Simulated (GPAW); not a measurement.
# KBr: rise of the electronic dielectric function over the RPA from a bootstrap long-range kernel

## What is wanted

KBr in the rock-salt structure serves as a window and beamsplitter material, so its dielectric function in the transparent range sets reflection losses and optical path lengths. The random-phase approximation (RPA) leaves out the attraction between an excited electron and its hole. A kernel −α/q² restores part of it at little cost. This memo asks how much it adds at zero frequency and at one photon energy below the absorption edge.

"Zero frequency" here means the electronic response with the ions held still. KBr is a polar crystal, and its true static constant also contains a large lattice part.

## The model

In Hartree atomic units the response without the long-range Coulomb term obeys the Dyson equation

χ̄ = χ₀ + χ₀(v̄ + f_xc)χ̄

ε = 1 − v₀χ̄₀₀, with v₀ = 4π/q²

Here χ₀ is the independent-particle response, and v̄ is the Coulomb interaction on the finite reciprocal-lattice vectors, which produces the local fields.

The first approximation is to let f_xc = −α/q² act on the head alone, the element with both reciprocal-lattice vectors zero. For that element 1/χ̄ = 1/χ̄_RPA − f_xc then holds exactly, and

ε − 1 = (ε_RPA − 1) / [1 − (α/4π)(ε_RPA − 1)]

The second approximation is to use one static α at all photon energies. The bootstrap condition f_xc = ε⁻¹(0)/χ₀(0) fixes it:

α/4π = 1 / [ε(0)(ε_IP − 1)]

where ε_IP is the static constant without local fields. With x = ε_RPA(0) − 1 and x₀ = ε_IP(0) − 1, the two relations combine to

x₀ε² − (x + x₀ + xx₀)ε + x = 0

The larger root is the physical one, since the static constant must exceed 1. Dividing by x₀ε gives the rise directly:

ε − ε_RPA = (x/x₀)(1 − 1/ε)

The rise can therefore never exceed x/x₀. A common shortcut sets ε_IP ≈ ε_RPA, which reduces the quadratic to (ε − 1)² = εx.

| quantity | symbol | value | unit | origin |
| --- | --- | --- | --- | --- |
| origin of the cell | cell | measured (diffraction) | – | structure |
| k-point mesh of the calculation | k | 14×14×14 | – | setting of the run |
| cutoff for local fields | E_LF | 60 | eV | setting of the run |
| Lorentzian broadening of the spectrum | η | 0.1 | eV | setting of the run |
| least direct gap on the mesh, scissors shift included | E_g^dir | 5.037 | eV | computed [1] |
| scissors shift in both calculations | Δ | 1 | eV | chosen condition |
| static RPA dielectric constant with local fields | ε_RPA(0) | 2.335 | – | computed [2] |
| photon energy below the edge | E_b | 3.524 | eV | chosen condition |
| RPA ε₁ there | ε_RPA(E_b) | 2.573 | – | computed [2] |
| static constant without local fields (independent particles) | ε_IP(0) | 2.750 | – | computed [2] |

[1] Computed: GPAW 26.7.0, DFT, LDA, plane-wave PAW (GPAW data sets), scalar-relativistic, bands on a dense mesh at fixed density.

[2] Computed: GPAW 26.7.0, DFT, LDA, plane-wave PAW (GPAW data sets), scalar-relativistic, linear-response TDDFT, optical limit.

## Working at zero frequency

The two susceptibilities are

x = 2.335 − 1 = 1.335

x₀ = 2.750 − 1 = 1.750

The shortcut gives

ε⁽¹⁾(0) = 1 + x/2 + √(x²/4 + x) = 1 + 1.335/2 + √1.781 = 3.002

With the independent-particle constant kept, the linear coefficient is

b = x + x₀ + xx₀ = 1.335 + 1.750 + 1.335 × 1.750 = 5.421

and the larger root is

ε(0) = [b + √(b² − 4xx₀)] / (2x₀) = [5.421 + √(5.421² − 9.345)] / 3.5 = (5.421 + 4.477) / 3.5 = 2.828

The strength of the kernel and the rise follow:

α = 4π / [ε(0)x₀] = 4π / (2.828 × 1.750) = 2.54

δε = 2.828 − 2.335 = 0.493

This lies below the bound x/x₀ = 1.335/1.750 = 0.763, as it must.

## Working below the edge

The chosen energy, 3.524 eV, is 0.70 of the least direct gap. It lies 1.513 eV below that gap, about fifteen times the broadening, so absorption can be neglected.

ε(E_b) = 1 + (2.573 − 1) / [1 − 2.54 × (2.573 − 1)/4π] = 1 + 1.573/0.6821 = 3.306

n(E_b) = √3.306 = 1.818

The rise over the RPA is 3.306 − 2.573 = 0.733, larger than at zero frequency. As ε_RPA grows towards the edge, the numerator grows and the denominator shrinks, and both enlarge the rise.

The denominator vanishes, giving a bound exciton, where the RPA function reaches

ε_c = 1 + 4π/α = 1 + 4π/2.54 = 5.95

At 3.524 eV the RPA value is far below this, so the kernel places no exciton at or below that energy.

| step | symbol | value | unit |
| --- | --- | --- | --- |
| static RPA susceptibility | x | 1.335 | – |
| independent-particle susceptibility | x_0 | 1.750 | – |
| static constant, bootstrap with ε₀ ≈ ε_RPA | ε^(1)(0) | 3.002 | – |
| linear coefficient of the quadratic | b | 5.421 | – |
| static constant, bootstrap with ε₀ kept | ε(0) | 2.828 | – |
| strength of the kernel | α | 2.54 | – |
| rise over the RPA | δε | 0.493 | – |
| ε₁ at the chosen energy with the kernel | ε(E_b) | 3.306 | – |
| refractive index there | n(E_b) | 1.818 | – |
| RPA ε₁ needed for a bound exciton | ε_c | 5.95 | – |

| quantity | this estimate | held against | unit | estimate less reference |
| --- | --- | --- | --- | --- |
| static constant, against the full matrix solution with the kernel on all reciprocal-lattice vectors | 2.828 | 2.906 (a) | – | −0.078 (−2.7 %) |
| static constant with ε₀ ≈ ε_RPA, same reference | 3.002 | 2.906 (a) | – | +0.096 (+3.3 %) |
| rise over the RPA | 0.493 | 0.571 (a) | – | −0.0780 (−13.7 %) |
| ε₁ below the edge | 3.306 | 3.407 (a) | – | −0.10 (−3.0 %) |

(a) Full calculation, as in [2].

## How good the closed form is

The reference is a full matrix solution with the same kind of kernel, so it tests the algebra of the head-only model and not the kernel as a description of KBr. The static constant comes out 2.7 % low. The rise, which is the quantity asked for, is 13.7 % low.

The main cause can be argued from the numbers. In the full solution the kernel also acts on the finite reciprocal-lattice vectors, where it weakens the local fields. If it falls off there as the Coulomb interaction does, it reduces the repulsion by the fraction α/4π, about one fifth. Local fields lower the static constant by 2.750 − 2.335 = 0.415, so weakening them by a fifth returns roughly 0.08 to x. The quadratic passes this on with the factor

dε/dx = [(1 + x₀)ε − 1] / (2x₀ε − b) ≈ 1.5

The expected correction is thus roughly +0.13. It has the right sign and order of size, but overshoots the 0.078 that is missing. The same mechanism acts in the same direction below the edge.

The shortcut misses by a similar amount, +0.096, but through partial cancellation. Its smaller denominator makes the kernel too strong and adds 0.174, while the neglected weakening of the local fields takes 0.078 away.

## Answer and doubt for KBr

The bootstrap kernel raises the electronic dielectric constant by about 0.5 by hand and 0.57 in the full solution, or 21 % and 24 % of the RPA value. At 0.70 of the gap the rise is about 0.73 by hand and 0.83 in full, or 28 % and 32 %.

These are increments within a model and should not be used as optical constants for design. One reason is the gap: LDA gaps of ionic halides are too small by several electronvolts, and the chosen shift restores only 1 eV. A wider gap would lower both x and x₀, and with them the dielectric constant.

A better number needs a quasiparticle band structure, followed by a Bethe–Salpeter calculation of the electron–hole interaction. For design work, a prism measurement of the index on a dry crystal, at the working wavelength and temperature, is more direct.

## Range of the formula

- **Photon energy:** The formula holds above the lattice vibrations and well below the absorption edge. In the infrared the ionic response takes over. Near the edge KBr has strongly bound excitons, and a single static α cannot produce their series; the Bethe–Salpeter equation is needed there.
- **Polarizability:** For large ε the rise tends to x/x₀. For weakly polarizable matter the shortcut fails, since x ≪ 1 gives ε − 1 ≈ √x, whereas dilute polarizable units must give a susceptibility proportional to their number.
- **Doping:** The model assumes filled bands and a gap. With free carriers the static χ₀ no longer vanishes as q², the bootstrap α goes to zero, and metallic screening takes over.
- **Size and temperature:** The formula is for bulk crystal. In films a few atomic layers thick the Coulomb interaction itself changes form. Heating enters through the lattice constant and the gap, so x and x₀ must be those of the temperature in question.

Measured cost of this study's runs, whether or not they are used above (GPAW, LDA, KBr, 2 atoms, cutoff 450 eV), all on 1 thread of Intel Xeon Platinum 8375C at 2.90GHz (Ice Lake), shared host:

| run | k-mesh | local-field cutoff | runs | wall time |
| --- | --- | --- | --- | --- |
| SCF | 6×6×6 | – | 1 | 4.9 s |
| states at fixed density | 14×14×14 | – | 1 | 2.3 min |
| dielectric function | 14×14×14 | 60 eV | 2 | 20 s each |

Each time is that of one step. Some steps read the files of earlier runs, which need not all be listed here.

[Starting structures of one or more of these runs were taken from the Crystallography Open Database.]
